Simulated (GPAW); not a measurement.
**Optical response of BaO**

Wanted: where BaO starts to absorb, how strongly, and its refractive index. The cell comes from an older database entry, whose edges can differ from later determinations, mostly by under a per cent.

Calculated with GPAW 26.7.0; DFT, LDA, plane-wave PAW (GPAW data sets), scalar-relativistic, RPA, optical limit.

The database entry behind the starting cell differs from later determinations by our own check (about 0.7 % short), so it need not match the best structure at ambient conditions.

**1. Starting point**

Symmetry: Fm-3m, No. 225, cubic system. Conventional cell: a = 5.500 Å, b = 5.500 Å, c = 5.500 Å, α = 90.00°, β = 90.00°, γ = 90.00°. Nearest to Ba lie 6 O at 2.75 Å. Nearest to O lie 6 Ba at 2.75 Å. Farther neighbours and most contacts between anions are not listed.

**2. Ground state**

First the ground state: is it a metal or has it a gap?

This step: DFT, LDA, plane-wave PAW (GPAW data sets), scalar-relativistic, ground state (GPAW 26.7.0).

gs.py

```python
from ase import Atoms
from ase.dft.bandgap import bandgap
from gpaw import GPAW, PW, FermiDirac

atoms = Atoms(['Ba', 'O'],
              cell=[[0.000000000000, 2.750000000000, 2.750000000000],
                    [2.750000000000, 0.000000000000, 2.750000000000],
                    [2.750000000000, 2.750000000000, 0.000000000000]],
              scaled_positions=[[0.000000000000, 0.000000000000, 0.000000000000],
                                [0.500000000000, 0.500000000000, 0.500000000000]],
              pbc=[True, True, True])
atoms.calc = GPAW(mode=PW(500), xc='LDA', kpts={'size': (7, 7, 7), 'gamma': True},
                  occupations=FermiDirac(0.05), maxiter=150, txt='gs.txt')
print('energy (eV)', atoms.get_potential_energy())
print('Fermi level (eV)', atoms.calc.get_fermi_level())
print('valence electrons', atoms.calc.get_number_of_electrons())
print('gap (eV)', bandgap(atoms.calc, output=None)[0])
print('direct gap (eV)', bandgap(atoms.calc, direct=True, output=None)[0])
atoms.calc.write('gs.gpw')
```

Started as:

```console
$ OMP_NUM_THREADS=1 python gs.py
```

Numbers of over 12 decimals in the logs are rounded to 6 here.

The log of the run:

```text
__  _  _
 | _ |_)|_||  |
 |__||  | ||/\| - 26.7.0

Versions:
  Python: 3.12.14
  ASE:    3.29.0
  Numpy:  2.5.5
  Scipy:  1.18.1
  Libxc:  7.0.0

Input parameters:
  mode=PW(ecut=500.0),
  kpts=MonkhorstPack(size=(7, 7, 7), gamma=True),
  maxiter=150,
  occupations=Occupations(name='fermi-dirac', width=0.05, fixmagmom=False),
  xc=XC(name='LDA')

Diagonalizing LCAO Hamiltonian
Converting LCAO to pw mode

                O

       Ba

Atoms  # Å, Bohr magnetons
|   | symbol |        x |        y |        z |    initial magnetic moments |
| 0 |     Ba | 0.000000 | 0.000000 | 0.000000 | ( 0.0000,  0.0000,  0.0000) |
| 1 |      O | 2.750000 | 2.750000 | 2.750000 | ( 0.0000,  0.0000,  0.0000) |

Unit cell  # Å
| periodic |        x |        y |        z |  lengths |    angles |
|      yes | 0.000000 | 2.750000 | 2.750000 | 3.889087 | 60.000000 |
|      yes | 2.750000 | 0.000000 | 2.750000 | 3.889087 | 60.000000 |
|      yes | 2.750000 | 2.750000 | 0.000000 | 3.889087 | 60.000000 |

Number of symmetries: 48
Symmetry operations  # r_c * U_cc + t_c -> r_c
|    | kind |            matrix            |
|  0 |  σ   |  1, 0, 0,  1, 0,-1,  1,-1, 0 |
|  1 |  C2  |  1, 0, 0,  1,-1, 0,  1, 0,-1 |
|  2 |  E   |  1, 0, 0,  0, 1, 0,  0, 0, 1 |
|  3 |  σ   |  1, 0, 0,  0, 0, 1,  0, 1, 0 |
|  4 |  C4  |  1, 0,-1,  1, 0, 0,  1,-1, 0 |
|  5 |  S6  |  1, 0,-1,  1,-1, 0,  1, 0, 0 |
|  6 |  σ   |  1, 0,-1,  0, 1,-1,  0, 0,-1 |
|  7 |  C3  |  1, 0,-1,  0, 0,-1,  0, 1,-1 |
|  8 |  S6  |  1,-1, 0,  1, 0, 0,  1, 0,-1 |
|  9 |  C4  |  1,-1, 0,  1, 0,-1,  1, 0, 0 |
| 10 |  C3  |  1,-1, 0,  0,-1, 1,  0,-1, 0 |
| 11 |  σ   |  1,-1, 0,  0,-1, 0,  0,-1, 1 |
| 12 |  σ   |  0, 1, 0,  1, 0, 0,  0, 0, 1 |
| 13 |  C4  |  0, 1, 0,  0, 1,-1, -1, 1, 0 |
| 14 |  C3  |  0, 1, 0,  0, 0, 1,  1, 0, 0 |
| 15 |  S6  |  0, 1, 0, -1, 1, 0,  0, 1,-1 |
| 16 |  C2  |  0, 1,-1,  1, 0,-1,  0, 0,-1 |
| 17 |  σ   |  0, 1,-1,  0, 1, 0, -1, 1, 0 |
| 18 |  S4  |  0, 1,-1,  0, 0,-1,  1, 0,-1 |
| 19 |  C4  |  0, 1,-1, -1, 1, 0,  0, 1, 0 |
| 20 |  C3  |  0, 0, 1,  1, 0, 0,  0, 1, 0 |
| 21 |  σ   |  0, 0, 1,  0, 1, 0,  1, 0, 0 |
| 22 |  S6  |  0, 0, 1,  0,-1, 1, -1, 0, 1 |
| 23 |  C4  |  0, 0, 1, -1, 0, 1,  0,-1, 1 |
| 24 |  S4  |  0, 0,-1,  1, 0,-1,  0, 1,-1 |
| 25 |  C3  |  0, 0,-1,  0, 1,-1,  1, 0,-1 |
| 26 |  C2  |  0, 0,-1,  0,-1, 0, -1, 0, 0 |
| 27 |  S6  |  0, 0,-1, -1, 0, 0,  0,-1, 0 |
| 28 |  S4  |  0,-1, 1,  1,-1, 0,  0,-1, 0 |
| 29 |  C4  |  0,-1, 1,  0, 0, 1, -1, 0, 1 |
| 30 |  C2  |  0,-1, 1,  0,-1, 0,  1,-1, 0 |
| 31 |  σ   |  0,-1, 1, -1, 0, 1,  0, 0, 1 |
| 32 |  C3  |  0,-1, 0,  1,-1, 0,  0,-1, 1 |
| 33 |  S6  |  0,-1, 0,  0, 0,-1, -1, 0, 0 |
| 34 |  S4  |  0,-1, 0,  0,-1, 1,  1,-1, 0 |
| 35 |  C2  |  0,-1, 0, -1, 0, 0,  0, 0,-1 |
| 36 |  C2  | -1, 1, 0,  0, 1, 0,  0, 1,-1 |
| 37 |  S6  | -1, 1, 0,  0, 1,-1,  0, 1, 0 |
| 38 |  S4  | -1, 1, 0, -1, 0, 1, -1, 0, 0 |
| 39 |  C3  | -1, 1, 0, -1, 0, 0, -1, 0, 1 |
| 40 |  S6  | -1, 0, 1,  0, 0, 1,  0,-1, 1 |
| 41 |  C2  | -1, 0, 1,  0,-1, 1,  0, 0, 1 |
| 42 |  C3  | -1, 0, 1, -1, 1, 0, -1, 0, 0 |
| 43 |  S4  | -1, 0, 1, -1, 0, 0, -1, 1, 0 |
| 44 |  C2  | -1, 0, 0,  0, 0,-1,  0,-1, 0 |
| 45 |  i   | -1, 0, 0,  0,-1, 0,  0, 0,-1 |
| 46 |  σ   | -1, 0, 0, -1, 1, 0, -1, 0, 1 |
| 47 |  C2  | -1, 0, 0, -1, 0, 1, -1, 1, 0 |

BZ-sampling:
  Number of BZ points: 343
  Number of IBZ points: 20

  Monkhorst-Pack size: [7, 7, 7]
  Monkhorst-Pack shift: [0, 0, 0]

K-points  # in reciprocal-cell coordinates
|     |                                coordinates |     weight |
|   0 | (  0.00000000,   0.00000000,   0.00000000) | 0.00291545 |
|   1 | (  0.14285714,   0.14285714,   0.00000000) | 0.01749271 |
|   2 | (  0.14285714,   0.14285714,   0.14285714) | 0.02332362 |
|   3 | (  0.28571429,   0.14285714,   0.14285714) | 0.03498542 |
|   4 | (  0.28571429,   0.28571429,   0.00000000) | 0.01749271 |
|   5 | (  0.28571429,   0.28571429,   0.14285714) | 0.06997085 |
|   6 | (  0.28571429,   0.28571429,   0.28571429) | 0.02332362 |
|   7 | (  0.42857143,  -0.28571429,  -0.28571429) | 0.03498542 |
|   8 | (  0.42857143,   0.28571429,  -0.42857143) | 0.13994169 |
|   9 | (  0.42857143,   0.28571429,  -0.28571429) | 0.06997085 |
| ... |                                            |            |
|  19 | (  0.42857143,   0.42857143,   0.42857143) | 0.02332362 |

Plane wave coefficients: 1067
Cutoff: 500.0 eV

Spin-components: 1 (collinear spins)
Bands:           9
Projectors:      11
Spin-degeneracy: 2
Datatype:        complex128

Parallelization:
  kpt:    1
  domain: 1
  band:   1

Density:
  Valence electrons: 16.0
  Components: 1
  Grid points: [21 21 21]
  Charge: 0.0  # |e|

Potential:
  Grid points: [21 21 21]

species:
  Ba:
    name:    Barium
    id:
    Z:       56.0
    valence: 10
    core:    46
    charge:  0.0  # [|e|]
    compensation charges:
      type: gauss
      rc: 0.37  # [Å]
      lmax: 2
    cutoffs:
      filter: 2.06  # [Å]
      core: 2.33  # [Å]
    projectors
    | kind |    occ | energy [eV] | rcut [Å] |
    |   5s |  2.000 |     -33.774 |    1.164 |
    |   6s |  2.000 |      -3.346 |    1.164 |
    |   5p |  6.000 |     -18.813 |    1.164 |
    |    p |        |       0.000 |    1.164 |
    |    d |        |       0.000 |    1.164 |
    |    d |        |      27.211 |    1.164 |

    Using partial waves for Ba as LCAO basis

  O:
    name:    Oxygen
    id:
    Z:       8.0
    valence: 6
    core:    2
    charge:  0.0  # [|e|]
    compensation charges:
      type: gauss
      rc: 0.21  # [Å]
      lmax: 2
    cutoffs:
      filter: 1.17  # [Å]
      core: 0.83  # [Å]
    projectors
    | kind |    occ | energy [eV] | rcut [Å] |
    |   2s |  2.000 |     -23.752 |    0.688 |
    |   2p |  4.000 |      -9.195 |    0.598 |
    |    s |        |       3.459 |    0.688 |
    |    p |        |      18.016 |    0.598 |
    |    d |        |       0.000 |    0.619 |

    Using partial waves for O as LCAO basis

Reference energy: -223135.681621  # eV

eigensolver:
  PPCG
  Converge bands: occupied
  niter=2

density mixing:
  MSR1-Mixer
  Pratt-step length: 0.05
  Maximum mixing coefficient: 0.75
  Old densities: 10
  SVD Regularization: 0.005
  Good broyden scale: 1.0
  Trust region scale: 1.0
  Backstep threshold: 4.0
  History deletion threshold: 6.0
  Fourier metric: weight=20.0, sigma=0.015

occupation numbers:
  Fermi-Dirac:
    width: 0.0500  # eV

poisson solver:
  ecut: 4000.0  # eV

xc functional:
  name: None

convergence criteria:
- Maximum [total energy] change in last 3 cyles: 0.0005 eV / valence electron
- Maximum integral of absolute [dens]ity change: 0.0001 electrons / valence electron
- Maximum integral of absolute [eigenst]ate change: 4e-08 eV^2 / valence electron
maximum number of iterations: 150

SCF iterations
|iter     |      energy | eigst |  dens |
|iter:   1||  -14.663945 | +0.17 |       |
|iter:   2||  -14.143656 | -1.43 | -0.90 |
|iter:   3||  -12.974403 | -0.67 | -0.96 |
|iter:   4||  -12.926920 | -1.65 | -1.38 |
|iter:   5||  -12.914161 | -2.89 | -1.66 |
|iter:   6||  -12.914571 | -3.81 | -2.43 |
|iter:   7||  -12.914600c| -4.62 | -2.97 |
|iter:   8||  -12.914609c| -5.32 | -3.62 |
|iter:   9||  -12.914611c| -5.89 | -4.57c|
|iter:  10||  -12.914611c| -6.53 | -4.76c|
|iter:  11||  -12.914611c| -7.64c| -5.20c|

Converged in 11 steps
SCF loop duration: 3.845 s (0.350 s/step)
Energy contributions relative to reference atoms: (reference = -223135.681621)

Energy contributions:
  Kinetic:          10.687516
  Coulomb:          -7.987593
  Zero:             -0.022253
  External:          0.000000
  Xc:              -15.592281
  Entropy:          -0.000000
  Spinorbit:         0.000000
  ----------------------------
  Free energy:     -12.914611
  Extrapolated:    -12.914611

dipole moment: (-33.197663, -33.197663, -33.197663)  # |e|*Ang

Fermi level: 7.924
Eigenvalues  # (at kpt = [0.000, 0.000, 0.000])
| band index |      eig [eV] | occ [0-2] |
|          0 |       -18.815 |     2.000 |
|          1 |        -7.823 |     2.000 |
|          2 |        -3.249 |     2.000 |
|          3 |        -3.249 |     2.000 |
|          4 |        -3.249 |     2.000 |
|          5 |         6.544 |     2.000 |
|          6 |         6.544 |     2.000 |
|          7 |         6.544 |     2.000 |
|          8 |        10.397 |     0.000 |

Gap: 1.931 eV
Transition (v -> c):
  (s=0, k=15, n=7, [0.43, 0.43, -0.14]) -> (s=0, k=16, n=8, [0.43, 0.43, 0.00])
Direct/indirect transitions are different
Direct gap: 2.100 eV
Transition at: (s=0, k=16, n=7, [0.43, 0.43, 0.00])

--- standard output ---
energy (eV) -12.914611
Fermi level (eV) 7.924184
valence electrons 16.0
gap (eV) 1.931130
direct gap (eV) 2.100477
```

It took 5 s on 1 thread of Arm Neoverse V2, shared host; peak memory 0.13 GiB.

Read-outs, printed or worked out from the files:

| Quantity | Value |
| --- | --- |
| energy | -12.91 eV |
| Fermi energy | 7.924 eV |
| gap on the k-mesh | 1.931 eV |
| direct gap on the mesh | 2.100 eV |
| electrons | 16 |

There is a gap, 1.93 eV on this mesh (points off the mesh can give less), so no carriers' term is needed.

**3. Bands for the response**

At the fixed density, many empty bands are solved on the mesh of the response, since the spectrum sums over them.

This step: DFT, LDA, plane-wave PAW (GPAW data sets), scalar-relativistic, bands at fixed density (GPAW 26.7.0).

nscf.py

```python
from ase.dft.bandgap import bandgap
from gpaw import GPAW, FermiDirac

calc = GPAW('gs.gpw').fixed_density(kpts={'size': (16, 16, 16), 'gamma': True}, nbands=36, convergence={'bands': 30},
                                    occupations=FermiDirac(0.001), txt='nscf.txt')
print('gap (eV)', bandgap(calc, output=None)[0])
print('direct gap (eV)', bandgap(calc, direct=True, output=None)[0])
print('top band over the Fermi level (eV)', min(calc.get_eigenvalues(kpt=k)[29] for k in range(len(calc.get_ibz_k_points()))) - calc.get_fermi_level())
calc.write('full.gpw', mode='all')
```

Started as:

```console
$ OMP_NUM_THREADS=1 python nscf.py
```

The log of the run:

```text
Diagonalizing LCAO Hamiltonian
Converting LCAO to pw mode
convergence criteria:
- Maximum integral of absolute [eigenst]ate change: 4e-08 eV^2 / valence electron
maximum number of iterations: 150

SCF iterations
|iter     |      energy | eigst |  dens |
|iter:   1||             | +3.43 |       |
|iter:   2||             | +1.92 |       |
|iter:   3||             | +0.21 |       |
|iter:   4||             | -0.94 |       |
|iter:   5||             | -2.23 |       |
|iter:   6||             | -3.25 |       |
|iter:   7||             | -4.26 |       |
|iter:   8||             | -5.23 |       |
|iter:   9||             | -6.25 |       |
|iter:  10||             | -6.90 |       |
|iter:  11||             | -7.57c|       |
SCF steps: 11
  __  _  _
 | _ |_)|_||  |
 |__||  | ||/\| - 26.7.0

Versions:
  Python: 3.12.14
  ASE:    3.29.0
  Numpy:  2.5.5
  Scipy:  1.18.1
  Libxc:  7.0.0

Input parameters:
  mode=PW(ecut=500.0),
  convergence={'bands': 30},
  gpts=array([21, 21, 21]),
  kpts=MonkhorstPack(size=(16, 16, 16), gamma=True),
  maxiter=150,
  nbands=36,
  occupations=Occupations(name='fermi-dirac', width=0.001, fixmagmom=False),
  parallel={},
  xc=XC(name='LDA')

--- standard output ---
gap (eV) 1.777239
direct gap (eV) 1.777239
top band over the Fermi level (eV) 27.065359
```

Wall time 1.7 min (1 thread); peak memory 0.26 GiB.

Read-outs, printed or worked out from the files:

| Quantity | Value |
| --- | --- |
| gap on the k-mesh | 1.777 eV |
| direct gap on the mesh | 1.777 eV |

**4. Dielectric function, RPA**

Local fields let the induced charge screen the field inside the cell, which as a rule lowers ε, most along directions where the density is uneven.

This step: DFT, LDA, plane-wave PAW (GPAW data sets), scalar-relativistic, RPA, optical limit (GPAW 26.7.0).

df.py

```python
from gpaw.response.df import DielectricFunction

df = DielectricFunction('full.gpw', frequencies={'type': 'nonlinear', 'domega0': 0.03, 'omega2': 8},
                        ecut=80,
                        eta=0.1,
                        nbands=30,
                        txt='df.txt')
for direction in ['x']:
    df.get_dielectric_function(xc='RPA', direction=direction, filename=f'df_{direction}.csv')
```

Started as:

```console
$ OMP_NUM_THREADS=1 python df.py
```

The log of the run:

```text
Using integrator: PointIntegrator
NonLinearFrequencyDescriptor(from 0.000 to 59.487 eV, 487 points)
Nonperiodic BCs:  [False False False]
Using integrator: PointIntegrator
NonLinearFrequencyDescriptor(from 0.000 to 59.487 eV, 487 points)
Nonperiodic BCs:  [False False False]

Calculating chi0 body with:
    Ground state adapter containing:
    Number of spins: 1
    Number of kpoints: 4096
    Number of irreducible kpoints: 145
    Number of completely occupied states: 8
    Number of partially occupied states: 8

    Linear response parametrization:
    q_c: [0.0, 0.0, 0.0]
    Number of frequency points: 487
    Planewave cutoff: 80.0
    Number of bands: 30
    Number of planewaves: 65
    Broadening (eta): 0.1

Integrating chi0 body.

Symmetries of q_c:
    Direct symmetries (Uq -> q): 48
    Indirect symmetries (TUq -> q): 0
In total 48 allowed symmetries.

145 groups of equivalent kpoints. 96.4599609375% reduction.

Integral kind: spectral function

Calculating chi0 optical extensions with:
    Ground state adapter containing:
    Number of spins: 1
    Number of kpoints: 4096
    Number of irreducible kpoints: 145
    Number of completely occupied states: 8
    Number of partially occupied states: 8

    Linear response parametrization:
    Number of frequency points: 487
    Planewave cutoff: 80.0
    Number of bands: 30
    Number of planewaves: 65
    Broadening (eta): 0.1
Integrating chi0 head and wings.

Symmetries of q_c:
    Direct symmetries (Uq -> q): 48
    Indirect symmetries (TUq -> q): 0
In total 48 allowed symmetries.

145 groups of equivalent kpoints. 96.4599609375% reduction.

Integral kind: spectral function wings
```

It took 15 s on 1 thread; peak memory 0.32 GiB.

Read-outs, printed or worked out from the files:

```
electronic dielectric constant ε∞, mean over x, y and z (by symmetry where fewer were run) : 4.185
main peak of Im epsilon, first axis                                                        : 7.700 eV
```

Some rows of df_x.csv (energy; Re and Im without local fields; Re and Im with them):

```text
0.000000, 4.602219, -0.000000, 4.185011, -0.000000
0.555532, 4.635873, 0.012501, 4.215490, 0.011325
1.143969, 4.760023, 0.031953, 4.328070, 0.029007
1.768324, 5.106491, 0.107585, 4.643403, 0.098224
2.431988, 5.138564, 0.782339, 4.663814, 0.720050
3.138794, 4.997240, 1.101488, 4.536450, 1.012889
3.893091, 5.339980, 1.169067, 4.830129, 1.064255
4.699832, 5.557352, 1.907403, 5.026860, 1.719525
5.564682, 5.560368, 2.791840, 5.003347, 2.502422
6.494155, 4.361793, 5.052513, 4.050617, 4.531768
7.495775, 3.764248, 5.855742, 3.656864, 5.216670
8.578281, 1.078657, 4.155922, 0.799183, 3.880511
9.751884, -0.098927, 2.508478, -0.302645, 2.403062
11.028587, 0.845285, 0.901322, 0.383047, 0.869970
12.422601, 1.899650, 1.389121, 1.008902, 1.269123
13.950874, 1.983022, 2.517668, 1.116283, 1.199514
15.633783, 0.694806, 2.355133, 0.919933, 1.488005
17.496047, 0.656131, 2.493966, 0.988795, 1.252703
19.567954, -0.191669, 1.944932, 0.984328, 1.417415
21.887015, -0.567388, 0.799856, 0.175141, 2.870878
24.500258, -0.231484, 0.390073, -0.209969, 0.758535
```

The Im ε, E ∥ x has structure finer than the step of the table below, so its rows give means over 1 eV, whole bins alone (the curve runs from 0 to 25.0 eV). Peaks (eV: height): 6.4: 4.55, 7.7: 6.00, 21.8: 2.96.

Values under the direct gap are tails of Lorentzian lines. The Im ε, E ∥ x by photon energy; means over each step:

```tsv
photon energy (eV)	Im ε, E ∥ x
1	0.0257
2	0.371
3	0.899
4	1.25
5	2.02
6	3.38
7	4.26
8	5.10
9	3.62
10	2.15
11	1.000
12	1.25
13	1.33
14	1.25
15	1.52
16	1.42
17	1.42
18	1.25
19	1.46
20	1.36
21	1.75
22	2.54
23	1.39
24	0.974
```

The Re ε, E ∥ x by photon energy:

```tsv
photon energy (eV)	Re ε, E ∥ x
0	4.18
1	4.29
2	4.88
3	4.61
4	4.98
5	4.94
6	5.24
7	3.52
8	0.780
9	0.547
10	-0.476
11	0.330
12	1.40
13	1.14
14	1.14
15	1.27
16	1.10
17	0.913
18	1.13
19	1.06
20	0.999
21	1.36
22	-0.0672
23	-0.282
24	-0.217
```

The reflectivity at normal incidence, E ∥ x has structure finer than the step of the table below, so its rows give means over 0.5 eV, whole bins alone (the curve runs from 0 to 25.0 eV). Peaks (eV: height): 6.44: 22.5, 8.03: 29.6, 9.62: 28.7, 12.18: 8.74, 15.54: 9.60, 22.58: 29.2.

Reflectivity at normal incidence, E ∥ x against photon energy; means over each step:

```tsv
photon energy (eV)	reflectivity at normal incidence, E ∥ x (%)
0.5	11.9
1.0	12.2
1.5	12.8
2.0	14.1
2.5	14.0
3.0	13.7
3.5	14.1
4.0	15.1
4.5	15.9
5.0	16.7
5.5	17.8
6.0	20.0
6.5	21.7
7.0	20.1
7.5	24.8
8.0	28.1
8.5	25.0
9.0	24.8
9.5	26.8
10.0	25.0
10.5	19.5
11.0	10.2
11.5	3.81
12.0	6.84
12.5	6.67
13.0	6.79
13.5	7.04
14.0	5.89
14.5	6.10
15.0	7.76
15.5	8.90
16.0	7.24
16.5	7.64
17.0	8.61
17.5	6.97
18.0	6.05
18.5	6.80
19.0	8.27
19.5	7.92
20.0	7.44
20.5	6.92
21.0	8.89
21.5	14.1
22.0	22.6
22.5	27.4
23.0	23.7
23.5	23.8
24.0	23.3
24.5	23.9
```

The Im ε, E ∥ x has structure finer than the step of the table below, so its rows give means over 1 eV, whole bins alone (the curve runs from 0 to 25.0 eV). Peaks (eV: height): without local fields 6.4: 5.11, 7.7: 6.47, 14.7: 3.21; with local fields 6.4: 4.55, 7.7: 6.00, 21.8: 2.96.

Values under the direct gap are tails of Lorentzian lines. The Im ε, E ∥ x by photon energy; means over each step:

```tsv
photon energy (eV)	without local fields	with local fields
1	0.0283	0.0257
2	0.405	0.371
3	0.983	0.899
4	1.37	1.25
5	2.24	2.02
6	3.81	3.38
7	4.76	4.26
8	5.37	5.10
9	3.87	3.62
10	2.22	2.15
11	1.03	1.000
12	1.34	1.25
13	1.95	1.33
14	2.58	1.25
15	3.00	1.52
16	2.54	1.42
17	2.57	1.42
18	2.72	1.25
19	2.31	1.46
20	2.15	1.36
21	1.46	1.75
22	0.805	2.54
23	0.723	1.39
24	0.527	0.974
```

The refractive index n and extinction k by photon energy:

```tsv
photon energy (eV)	n	k
0	2.05	0
1	2.07	0.00568
2	2.21	0.0668
3	2.16	0.204
4	2.25	0.259
5	2.27	0.470
6	2.38	0.659
7	2.08	0.900
8	1.77	1.54
9	1.46	1.25
10	0.937	1.16
11	0.804	0.562
12	1.30	0.538
13	1.20	0.557
14	1.18	0.505
15	1.27	0.593
16	1.19	0.565
17	1.16	0.653
18	1.18	0.511
19	1.21	0.634
20	1.16	0.589
21	1.33	0.640
22	1.13	1.16
23	0.748	0.917
24	0.630	0.783
```

At chosen wavelengths:

```tsv
wavelength (nm)	n	k	R (%)	1/α
1550	2.06	0.004	12.0	29 µm
1064	2.08	0.007	12.3	12 µm
800	2.12	0.013	12.9	4.8 µm
633	2.20	0.054	14.1	927 nm
308	2.25	0.269	15.4	91 nm
248	2.27	0.470	16.8	42 nm
193	2.32	0.966	22.4	16 nm
```

Below the direct gap, k and the depth come from the tails of the Lorentzian lines, not from transitions.

Rows near the edge hang on the gap, which this functional as a rule makes too small, and phonon-assisted absorption is left out.

**5. What came out**

| Quantity | Value |
| --- | --- |
| electronic dielectric constant ε∞, mean over x, y and z (by symmetry where fewer were run) (RPA) | 4.18 |
| main peak of Im epsilon, first axis | 7.70 eV |

In words: At this level (LDA, RPA) BaO has ε∞ = 4.18 and n = 2.06 at 1550 nm, and Im ε peaks at 7.7 eV. On the mesh the gap is 1.78 eV and the least direct gap 1.78 eV. Local fields change the static value along x from 4.60 to 4.18 (-9 %). Distinct maxima of Im ε, read by a parabola through the highest points, lie at 6.46 eV (4.6), 7.70 eV (6.0), 8.68 eV (4.1) and 9.08 eV (3.8). Excitons and phonon-assisted transitions are missing; LDA gaps are as a rule too small, which pulls the onset down and ε∞ up. Spin-orbit coupling is left out although heavy atoms are present. The sum runs over mesh points, so small or evenly spaced maxima can still be ripples of the mesh. In this version of GPAW the matrix elements of the optical limit are incomplete, which can lower ε − 1 by up to a tenth where first-row anions or d states rule, and shift it by more in d metals.

[Machine, clock and banner lines and Python warnings are left out of the logs.]

[Logs are printed without paths, hosts, clocks, repeated set-up lines and the standing remarks that a program may print on its own settings, such as how far it seeks lower states.]

[Hosts, paths, dates, database ids (printed as entryN), source tags and the programs' standing remarks are cut or masked in the printed files.]
